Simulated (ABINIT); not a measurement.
# Quasiparticle gap of LiTaO3 (R3c) in ABINIT, part 2 of 3

How does a plane-wave GW calculation on LiTaO3 (R3c) run from the first input to the gap?

ABINIT 10.8.3; PBE and many-body steps on it, plane waves. Known limits of the many-body steps: not at the basis limit; no spin-orbit coupling; coarse k mesh.

So far. Step 2 (Ground state): The gap is indirect, with the least direct gap 0.02 eV higher.

## 3. Bands along the symmetry lines

Level of this step: DFT, PBE, plane waves, norm-conserving pseudopotentials (ABINIT).

Levels along a band path, at the cheap level, show where the edges lie and whether the meshes to come will hold them.

run.abi reads:

```
acell 3*1.0 Angstrom
rprim 
  2.576999999999 1.487831643701 4.594333333300
  -2.576999999999 1.487831643701 4.594333333300
  -0.000000000000 -2.975663287402 4.594333333300
ntypat 3
znucl 3 73 8
natom 10
typat 1 1 2 2 3 3 3 3 3 3
xred 
  0.280800000000 0.280800000000 0.280800000000
  0.780800000000 0.780800000000 0.780800000000
  0.000900000000 0.000900000000 0.000900000000
  0.500900000000 0.500900000000 0.500900000000
  0.119270000000 0.363700000000 0.726430000000
  0.726430000000 0.119270000000 0.363700000000
  0.363700000000 0.726430000000 0.119270000000
  0.226430000000 0.863700000000 0.619270000000
  0.863700000000 0.619270000000 0.226430000000
  0.619270000000 0.226430000000 0.863700000000
pp_dirpath "pseudos"
pseudos "Li.upf, Ta.upf, O.upf"
ecut 36
iscf -2
irdden 1
kptopt 0
nkpt 31
kpt 
  0.00000000 0.00000000 0.00000000
  -0.12500000 -0.12500000 -0.12500000
  -0.25000000 -0.25000000 -0.25000000
  -0.37500000 -0.37500000 -0.37500000
  -0.50000000 -0.50000000 -0.50000000
  -0.50000000 -0.43414546 -0.56585454
  -0.50000000 -0.36829091 -0.63170909
  -0.50000000 -0.30243636 -0.69756363
  -0.50000000 -0.23658182 -0.76341818
  -0.23658182 0.23658182 -0.50000000
  -0.17743636 0.17743636 -0.50000000
  -0.11829091 0.11829091 -0.50000000
  -0.05914546 0.05914546 -0.50000000
  0.00000000 0.00000000 -0.50000000
  0.00000000 0.00000000 -0.37500000
  0.00000000 0.00000000 -0.25000000
  0.00000000 0.00000000 -0.12500000
  0.00000000 0.00000000 0.00000000
  0.00000000 0.09207273 -0.09207273
  0.00000000 0.18414546 -0.18414546
  0.00000000 0.27621818 -0.27621818
  -0.00000000 0.36829091 -0.36829091
  -0.36829091 0.00000000 -0.63170909
  -0.40121818 0.00000000 -0.59878182
  -0.43414546 0.00000000 -0.56585454
  -0.46707273 0.00000000 -0.53292727
  -0.50000000 0.00000000 -0.50000000
  -0.37500000 0.00000000 -0.37500000
  -0.25000000 0.00000000 -0.25000000
  -0.12500000 0.00000000 -0.12500000
  0.00000000 0.00000000 0.00000000
istwfk *1
nband 48
nbdbuf 9
tolwfr 1e-07
nstep 50
prtwf 0
prtvol 0
indata_prefix "in"
outdata_prefix "out"
tmpdata_prefix "tmp"
```

Command:

```console
> OMP_NUM_THREADS=1 mpirun -n 4 abinit run.abi > log
```

Numbers of over 12 decimals in the logs are rounded to 6 here.

What it wrote:

```text
.Version 10.8.3 of ABINIT. v10.8.2 released Aug 2026.

 Symmetries : space group R3 c (#161); Bravais hR (rhombohedral)
[... echo of the input left out ...]
== DATASET  1 ==================================================================
-   mpi_nproc: 4, omp_nthreads: 1 (-1 if OMP is not activated)

--- !DatasetInfo
iteration_state: {dtset: 1, }
dimensions: {natom: 10, nkpt: 31, mband: 48, nsppol: 1, nspinor: 1, nspden: 1, mpw: 7380, }
cutoff_energies: {ecut:  36.0, pawecutdg:  -1.0, }
electrons: {nelect:   6.80000000E+01, charge:   0.00000000E+00, occopt:   1.00000000E+00, tsmear:   1.00000000E-02, }

 Real(R)+Recip(G) space primitive vectors, cartesian coordinates (Bohr,Bohr^-1):
 R(1)=  4.8698242  2.8115943  8.6820317  G(1)=  0.1026731  0.0592783  0.0383935
 R(2)= -4.8698242  2.8115943  8.6820317  G(2)= -0.1026731  0.0592783  0.0383935
 R(3)=  0.0000000 -5.6231887  8.6820317  G(3)=  0.0000000 -0.1185567  0.0383935
 Unit cell volume ucvol=  7.1324472E+02 bohr^3
 Angles (23,13,12)=  5.61709503E+01  5.61709503E+01  5.61709503E+01 degrees

 getcut: wavevector=  0.0000  0.0000  0.0000  ngfft=  60  60  60
         ecut(hartree)=     36.000   => boxcut(ratio)=   2.14780

--- Pseudopotential description ------------------------------------------------
- Li Generated using ONCVPSP code by D. R. Hamann
-  3.00000   3.00000  171031                  znucl, zion, pspdat
12 -101130 1 -1 1944                          pspcod,pspxc,lmax,lloc,mmax
     nproj     2     2     0     0
  pspatm : epsatm=    2.74360059
         --- l  ekb(1:nproj) -->
             0   -4.951544   -1.544797
             1   -2.250661   -0.474685
 pspatm: atomic psp has been read  and splines computed

- Ta Generated using ONCVPSP code by D. R. Hamann
- 73.00000  13.00000  171031                  znucl, zion, pspdat
12 -101130 3 -1 1450                          pspcod,pspxc,lmax,lloc,mmax
     nproj     2     2     2     2
  pspatm : epsatm=   21.68614695
         --- l  ekb(1:nproj) -->
             0   11.105324    1.407094
[...]
pspatm: atomic psp has been read  and splines computed

- O Generated using ONCVPSP code by D. R. Hamann
-  8.00000   6.00000  171031                  znucl, zion, pspdat
12 -101130 2 -1 936                           pspcod,pspxc,lmax,lloc,mmax
     nproj     2     2     1     0
  pspatm : epsatm=    6.19545534
         --- l  ekb(1:nproj) -->
[...]
2   -1.331955
 pspatm: atomic psp has been read  and splines computed

--------------------------------------------------------------------------------

================================================================================
 prteigrs : about to open file out_EIG
 Non-SCF case, kpt    1 (  0.00000  0.00000  0.00000), residuals and eigenvalues=
  3.81E-08  4.11E-08  3.12E-08  1.52E-08  2.36E-08  8.87E-08  5.55E-08  2.58E-08
[...]
4.8910E-01  5.4301E-01  5.8181E-01  5.8205E-01  6.2528E-01  6.2998E-01

--- !ResultsGS
iteration_state: {dtset: 1, }
comment   : Summary of ground state results
lattice_vectors:
- [  4.8698242,   2.8115943,   8.6820317, ]
- [ -4.8698242,   2.8115943,   8.6820317, ]
- [ -0.0000000,  -5.6231887,   8.6820317, ]
lattice_lengths: [  10.34398,   10.34398,   10.34398, ]
lattice_angles: [ 56.171,  56.171,  56.171, ] # degrees, (23, 13, 12)
lattice_volume:   7.1324472E+02
convergence: {deltae:  0.000E+00, res2:  0.000E+00, residm:  9.997E-08, diffor:  0.000E+00, }
etotal    :  -2.44361160E+02
entropy   :   0.00000000E+00
fermie    :   1.58381144E-01
cartesian_stress_tensor: null
pressure_GPa: null
xred      :
- [  2.8080E-01,   2.8080E-01,   2.8080E-01, Li]
- [  7.8080E-01,   7.8080E-01,   7.8080E-01, Li]
- [  9.0000E-04,   9.0000E-04,   9.0000E-04, Ta]
- [  5.0090E-01,   5.0090E-01,   5.0090E-01, Ta]
- [  1.1927E-01,   3.6370E-01,   7.2643E-01,  O]
- [  7.2643E-01,   1.1927E-01,   3.6370E-01,  O]
- [  3.6370E-01,   7.2643E-01,   1.1927E-01,  O]
- [  2.2643E-01,   8.6370E-01,   6.1927E-01,  O]
- [  8.6370E-01,   6.1927E-01,   2.2643E-01,  O]
- [  6.1927E-01,   2.2643E-01,   8.6370E-01,  O]
cartesian_forces: null
force_length_stats: {min: null, max: null, mean: null, }

 Integrated electronic density in atomic spheres:
 ------------------------------------------------
 Atom  Sphere_radius  Integrated_density
[...]
================================================================================

 ----iterations are completed or convergence reached----

 Mean square residual over all n,k,spin=   51.018E-09; max=  99.973E-09
 reduced coordinates (array xred) for   10 atoms
[...]
0.863700000000      0.619270000000      0.226430000000
       0.619270000000      0.226430000000      0.863700000000

 cartesian coordinates (angstrom) at end:
    1     -0.000000    -0.000000     3.870266
    2      0.000000     0.000000    10.761766
    3     -0.000000    -0.000000     0.012405
[...]
9      0.629896     1.532630     7.853553
   10      1.012349    -1.311821     7.853553
 length scales=  1.889726125908  1.889726125908  1.889726125908 bohr
              =  1.000000000000  1.000000000000  1.000000000000 angstroms
 prteigrs : about to open file out_EIG
 Eigenvalues (hartree) for nkpt=  31  k points:
 kpt#   1, nband= 48, wtk=  1.00000, kpt=  0.0000  0.0000  0.0000 (reduced coord)
[...]
kpt#   2, nband= 48, wtk=  1.00000, kpt= -0.1250 -0.1250 -0.1250 (reduced coord)
[...]
kpt#   3, nband= 48, wtk=  1.00000, kpt= -0.2500 -0.2500 -0.2500 (reduced coord)
[...]
kpt#  30, nband= 48, wtk=  1.00000, kpt= -0.1250  0.0000 -0.1250 (reduced coord)
[...]
kpt#  31, nband= 48, wtk=  1.00000, kpt=  0.0000  0.0000  0.0000 (reduced coord)
[...]
0.15764    0.15764    0.30279    0.30279    0.31527    0.37741    0.37741    0.39748
   0.41669    0.48910    0.48910    0.54301    0.58181    0.58205    0.62528    0.62998

== END DATASET(S) ==============================================================
================================================================================

 -outvars: echo values of variables after computation  --------
            nband          48
             nkpt          31
          spgroup         161
 [... the other variables as echoed above ...]

 Calculation completed.
```

Run time: 69 s. Hardware: 4 MPI ranks of Arm Neoverse V1, shared host; peak memory 0.52 GiB.

This step gave:

```yaml
gap: 3.931 eV
k_of_the_valence_top: -0.125, -0.125, -0.125
k_of_the_conduction_bottom: 0, 0, 0
least_direct_gap: 3.950 eV
```

The gap is 3.931 eV, +0.002 eV from the run before at this level.

Electronic bands along the path, in eV, zero at the top of the highest filled band:

```tsv
point	band 31	band 32	band 33	band 34	band 35	band 36	band 37	band 38
Γ	-0.49	-0.37	-0.02	-0.02	3.93	3.93	4.27	5.96
halfway	-0.52	-0.52	-0.02	-0.02	4.53	4.53	4.58	6.07
T	-0.29	-0.29	-0.29	-0.29	5.29	5.29	5.57	5.57
halfway	-0.57	-0.57	-0.28	-0.28	4.87	4.87	5.45	5.45
H2	-0.69	-0.69	-0.30	-0.30	4.48	4.48	5.32	5.32
jump to H0	-0.69	-0.69	-0.30	-0.30	4.48	4.48	5.32	5.32
halfway	-0.47	-0.47	-0.21	-0.21	4.47	4.47	5.39	5.39
L	-0.35	-0.35	-0.24	-0.24	4.71	4.71	5.37	5.37
halfway	-0.41	-0.35	-0.18	-0.07	4.20	4.24	4.64	5.87
Γ	-0.49	-0.37	-0.02	-0.02	3.93	3.93	4.27	5.96
halfway	-0.45	-0.34	-0.29	-0.03	4.25	4.53	4.66	5.57
S0	-0.82	-0.51	-0.43	-0.15	4.12	4.65	5.30	5.36
jump to S2	-0.82	-0.51	-0.43	-0.15	4.12	4.65	5.30	5.36
halfway	-0.84	-0.64	-0.41	-0.20	4.00	4.63	5.26	5.32
F	-0.87	-0.57	-0.44	-0.25	3.99	4.63	5.22	5.29
halfway	-0.56	-0.40	-0.21	-0.10	4.01	4.64	4.81	5.42
Γ	-0.49	-0.37	-0.02	-0.02	3.93	3.93	4.27	5.96
```

## 4. Empty states on the mesh, 2×2×2 mesh, 217 bands

The sums over transitions need many empty states on a uniform mesh; this step solves for them.

run.abi reads:

```
acell 3*1.0 Angstrom
rprim 
  2.576999999999 1.487831643701 4.594333333300
  -2.576999999999 1.487831643701 4.594333333300
  -0.000000000000 -2.975663287402 4.594333333300
ntypat 3
znucl 3 73 8
natom 10
typat 1 1 2 2 3 3 3 3 3 3
xred 
  0.280800000000 0.280800000000 0.280800000000
  0.780800000000 0.780800000000 0.780800000000
  0.000900000000 0.000900000000 0.000900000000
  0.500900000000 0.500900000000 0.500900000000
  0.119270000000 0.363700000000 0.726430000000
  0.726430000000 0.119270000000 0.363700000000
  0.363700000000 0.726430000000 0.119270000000
  0.226430000000 0.863700000000 0.619270000000
  0.863700000000 0.619270000000 0.226430000000
  0.619270000000 0.226430000000 0.863700000000
pp_dirpath "pseudos"
pseudos "Li.upf, Ta.upf, O.upf"
ecut 36
ngkpt 2 2 2
nshiftk 1
shiftk 0 0 0
kptopt 1
chksymbreak 0
iscf -2
irdden 1
istwfk *1
nband 217
nbdbuf 18
tolwfr 1e-09
nstep 60
prtvol 0
indata_prefix "in"
outdata_prefix "out"
tmpdata_prefix "tmp"
```

What it wrote:

```text
.Version 10.8.3 of ABINIT. v10.8.2 released Aug 2026.

 Symmetries : space group R3 c (#161); Bravais hR (rhombohedral)
[... echo of the input left out ...]
== DATASET  1 ==================================================================
-   mpi_nproc: 4, omp_nthreads: 1 (-1 if OMP is not activated)

--- !DatasetInfo
iteration_state: {dtset: 1, }
dimensions: {natom: 10, nkpt: 4, mband: 217, nsppol: 1, nspinor: 1, nspden: 1, mpw: 7372, }
cutoff_energies: {ecut:  36.0, pawecutdg:  -1.0, }
electrons: {nelect:   6.80000000E+01, charge:   0.00000000E+00, occopt:   1.00000000E+00, tsmear:   1.00000000E-02, }

 Real(R)+Recip(G) space primitive vectors, cartesian coordinates (Bohr,Bohr^-1):
 R(1)=  4.8698242  2.8115943  8.6820317  G(1)=  0.1026731  0.0592783  0.0383935
 R(2)= -4.8698242  2.8115943  8.6820317  G(2)= -0.1026731  0.0592783  0.0383935
 R(3)=  0.0000000 -5.6231887  8.6820317  G(3)=  0.0000000 -0.1185567  0.0383935
 Unit cell volume ucvol=  7.1324472E+02 bohr^3
 Angles (23,13,12)=  5.61709503E+01  5.61709503E+01  5.61709503E+01 degrees

 getcut: wavevector=  0.0000  0.0000  0.0000  ngfft=  60  60  60
         ecut(hartree)=     36.000   => boxcut(ratio)=   2.14780

--- Pseudopotential description ------------------------------------------------
- Li Generated using ONCVPSP code by D. R. Hamann
-  3.00000   3.00000  171031                  znucl, zion, pspdat
12 -101130 1 -1 1944                          pspcod,pspxc,lmax,lloc,mmax
     nproj     2     2     0     0
  pspatm : epsatm=    2.74360059
         --- l  ekb(1:nproj) -->
             0   -4.951544   -1.544797
             1   -2.250661   -0.474685
 pspatm: atomic psp has been read  and splines computed

- Ta Generated using ONCVPSP code by D. R. Hamann
- 73.00000  13.00000  171031                  znucl, zion, pspdat
12 -101130 3 -1 1450                          pspcod,pspxc,lmax,lloc,mmax
     nproj     2     2     2     2
  pspatm : epsatm=   21.68614695
         --- l  ekb(1:nproj) -->
             0   11.105324    1.407094
[...]
pspatm: atomic psp has been read  and splines computed

- O Generated using ONCVPSP code by D. R. Hamann
-  8.00000   6.00000  171031                  znucl, zion, pspdat
12 -101130 2 -1 936                           pspcod,pspxc,lmax,lloc,mmax
     nproj     2     2     1     0
  pspatm : epsatm=    6.19545534
         --- l  ekb(1:nproj) -->
[...]
2   -1.331955
 pspatm: atomic psp has been read  and splines computed

--------------------------------------------------------------------------------

================================================================================
 prteigrs : about to open file out_EIG
 Non-SCF case, kpt    1 (  0.00000  0.00000  0.00000), residuals and eigenvalues=
  6.01E-10  5.99E-10  8.64E-11  7.97E-11  4.03E-10  6.66E-10  4.24E-10  4.54E-10
[...]
4.89E-04
 -2.3013E+00 -2.3011E+00 -1.4078E+00 -1.4077E+00 -1.0757E+00 -1.0757E+00
 -1.0745E+00 -1.0715E+00 -1.0715E+00 -1.0696E+00 -4.7852E-01 -4.4571E-01
 -4.4571E-01 -4.0984E-01 -4.0433E-01 -4.0433E-01 -1.4709E-02 -1.2633E-02
[...]
2.8501E+00  2.8964E+00  2.8964E+00  2.8986E+00  2.9111E+00  2.9304E+00
  2.9304E+00  2.9349E+00  2.9674E+00  2.9677E+00  2.9704E+00  2.9896E+00
  3.0108E+00
 prteigrs : prtvol=0 or 1, do not print more k-points.

--- !ResultsGS
iteration_state: {dtset: 1, }
comment   : Summary of ground state results
lattice_vectors:
- [  4.8698242,   2.8115943,   8.6820317, ]
- [ -4.8698242,   2.8115943,   8.6820317, ]
- [ -0.0000000,  -5.6231887,   8.6820317, ]
lattice_lengths: [  10.34398,   10.34398,   10.34398, ]
lattice_angles: [ 56.171,  56.171,  56.171, ] # degrees, (23, 13, 12)
lattice_volume:   7.1324472E+02
convergence: {deltae:  0.000E+00, res2:  0.000E+00, residm:  9.973E-10, diffor:  0.000E+00, }
etotal    :  -2.44361160E+02
entropy   :   0.00000000E+00
fermie    :   1.58381144E-01
cartesian_stress_tensor: null
pressure_GPa: null
xred      :
- [  2.8080E-01,   2.8080E-01,   2.8080E-01, Li]
- [  7.8080E-01,   7.8080E-01,   7.8080E-01, Li]
- [  9.0000E-04,   9.0000E-04,   9.0000E-04, Ta]
- [  5.0090E-01,   5.0090E-01,   5.0090E-01, Ta]
- [  1.1927E-01,   3.6370E-01,   7.2643E-01,  O]
- [  7.2643E-01,   1.1927E-01,   3.6370E-01,  O]
- [  3.6370E-01,   7.2643E-01,   1.1927E-01,  O]
- [  2.2643E-01,   8.6370E-01,   6.1927E-01,  O]
- [  8.6370E-01,   6.1927E-01,   2.2643E-01,  O]
- [  6.1927E-01,   2.2643E-01,   8.6370E-01,  O]
cartesian_forces: null
force_length_stats: {min: null, max: null, mean: null, }

 Integrated electronic density in atomic spheres:
 ------------------------------------------------
 Atom  Sphere_radius  Integrated_density
[...]
================================================================================

 ----iterations are completed or convergence reached----

 Mean square residual over all n,k,spin=   43.772E-11; max=  99.727E-11
 reduced coordinates (array xred) for   10 atoms
[...]
0.863700000000      0.619270000000      0.226430000000
       0.619270000000      0.226430000000      0.863700000000

 cartesian coordinates (angstrom) at end:
    1     -0.000000    -0.000000     3.870266
    2      0.000000     0.000000    10.761766
    3     -0.000000    -0.000000     0.012405
[...]
9      0.629896     1.532630     7.853553
   10      1.012349    -1.311821     7.853553
 length scales=  1.889726125908  1.889726125908  1.889726125908 bohr
              =  1.000000000000  1.000000000000  1.000000000000 angstroms
 prteigrs : about to open file out_EIG
 Eigenvalues (hartree) for nkpt=   4  k points:
 kpt#   1, nband=217, wtk=  0.12500, kpt=  0.0000  0.0000  0.0000 (reduced coord)
[...]
2.80638    2.81641    2.81641    2.85006    2.85006    2.89638    2.89638    2.89857
   2.91108    2.93036    2.93036    2.93493    2.96736    2.96766    2.97044    2.98956
   3.01075
 prteigrs : prtvol=0 or 1, do not print more k-points.

== END DATASET(S) ==============================================================
================================================================================

 -outvars: echo values of variables after computation  --------
            nband         217
             nkpt           4
          spgroup         161
 [... the other variables as echoed above ...]

 Calculation completed.
```

It took 89 s on 4 MPI ranks; peak memory 0.5 GiB; 5.9 min of CPU time.

This step gave:

```
gap                                                           : 3.950 eV
k of the valence top                                          : 0, 0, 0
k of the conduction bottom                                    : 0, 0, 0
least direct gap                                              : 3.950 eV
k points computed                                             : 4
lowest point of the top converged band, above the valence top : 70.1735 eV
```

On this mesh the gap is 3.950 eV.

## 5. Screening, 2×2×2 mesh, 199 bands, screening to 106.1 eV

The RPA dielectric matrix is built and inverted for each q.

This step: RPA screening on PBE, plane waves, norm-conserving pseudopotentials.

run.abi, as its differences from that of step 4:

```diff
@@ -28,10 +28,11 @@
 chksymbreak 0
-iscf -2
-irdden 1
 istwfk *1
-nband 217
-nbdbuf 18
-tolwfr 1e-09
-nstep 60
-prtvol 0
+occopt 1
+irdwfk 1
+optdriver 3
+nband 199
+ecuteps 3.9
+inclvkb 2
+awtr 1
+symchi 1
 indata_prefix "in"
```

What it wrote:

```text
.Version 10.8.3 of ABINIT. v10.8.2 released Aug 2026.

 Symmetries : space group R3 c (#161); Bravais hR (rhombohedral)
[... echo of the input left out ...]
== DATASET  1 ==================================================================
-   mpi_nproc: 4, omp_nthreads: 1 (-1 if OMP is not activated)

--- !DatasetInfo
iteration_state: {dtset: 1, }
dimensions: {natom: 10, nkpt: 4, mband: 199, nsppol: 1, nspinor: 1, nspden: 1, mpw: 7372, }
cutoff_energies: {ecut:  36.0, pawecutdg:  -1.0, }
electrons: {nelect:   6.80000000E+01, charge:   0.00000000E+00, occopt:   1.00000000E+00, tsmear:   1.00000000E-02, }

 SCREENING: Calculation of the susceptibility and dielectric matrices

 Based on a program developped by R.W. Godby, V. Olevano, G. Onida, and L. Reining.
 Incorporated in ABINIT by V. Olevano, G.-M. Rignanese, and M. Torrent.
.Using double precision arithmetic ; gwpc =  8

[... cell and pseudopotentials left out ...]
--------------------------------------------------------------------------------

 ==== K-mesh for the wavefunctions ====
 Number of points in the irreducible wedge :     4
[... list of points left out ...]
 Together with  6 symmetry operations and time-reversal symmetry
 yields     8 points in the full Brillouin Zone.

 ==== Q-mesh for the screening function ====
 Number of points in the irreducible wedge :     4
[... list of points left out ...]
 Together with  6 symmetry operations and time-reversal symmetry
 yields     8 points in the full Brillouin Zone.

 setmesh: FFT mesh size selected  =    40x   40x   40
          total number of points  =        64000

 vcoul_init : cutoff-mode = AUXILIARY_FUNCTION
 q-points for optical limit:   1
     1)      0.000010    0.000020    0.000030

- screening: taking advantage of time-reversal symmetry
- Maximum band index for partially occupied states nbvw = 34
- Remaining bands to be divided among processors   nbcw = 165
- Number of bands treated by each node ~41

 Number of electrons calculated from density =   68.0000; Expected =   68.0000
 average of density, n =  0.095339
 r_s =    1.3579
 omega_plasma =   29.7845 [eV]

 calculating chi0 at frequencies [eV] :
  1    0.000000E+00    0.000000E+00
  2    0.000000E+00    2.978453E+01

--------------------------------------------------------------------------------
  q-point number  1        q = ( 0.000000, 0.000000, 0.000000) [r.l.u.]
--------------------------------------------------------------------------------
[... chi0 elements left out ...]
 For q-point:  0.000010 0.000020 0.000030
  dielectric constant =   5.0619
  dielectric constant without local fields =   5.4809

  Average fulfillment of the sum rule on Im[epsilon] for q-point    1 :     69.78  [%]
[... wings left out ...]
  q-point number  2        q = ( 0.500000, 0.000000, 0.000000) [r.l.u.]
--------------------------------------------------------------------------------
[... chi0 elements left out ...]
  Average fulfillment of the sum rule on Im[epsilon] for q-point    2 :     74.90  [%]

 [... 2 further q-points ...]
```

Wall time 83 s (4 MPI ranks); peak memory 2.1 GiB.

Numbers from this step:

```
ε∞ with local fields, on this mesh, along the program's q direction : 5.062
the same without local fields                                       : 5.481
plasma frequency                                                    : 29.78 eV
plane waves in the screening matrix                                 : 277
```

Local fields lower ε∞ by 8 %. On a Γ-centred mesh this coarse the value itself is usually too large, while a short band sum pulls it down.

(Continued in part 3 of 3.)

[Paths, hosts, dates, memory and timing lines, banners, echoed tables and standing remarks are left out of the program output.]

[Logs are printed without paths, hosts, clocks, repeated set-up lines and the standing remarks that a program may print on its own settings, such as how far it seeks lower states.]

[Runs of the session that timed out or met a known fault of the program may be left out.]

[Hosts, paths, dates, database ids (printed as entryN), source tags and the programs' standing remarks are cut or masked in the printed files.]

[G0W0 gaps are taken among the corrected bands and points alone; a level outside them can change the order at an edge.]

[Where the unnamed code stands beside ABINIT at settings called matched, ABINIT's density can come from a denser mesh and the files from another edition; pairs whose starting gaps differed by over 0.03 eV were left out, so agreement reads better than it is.]
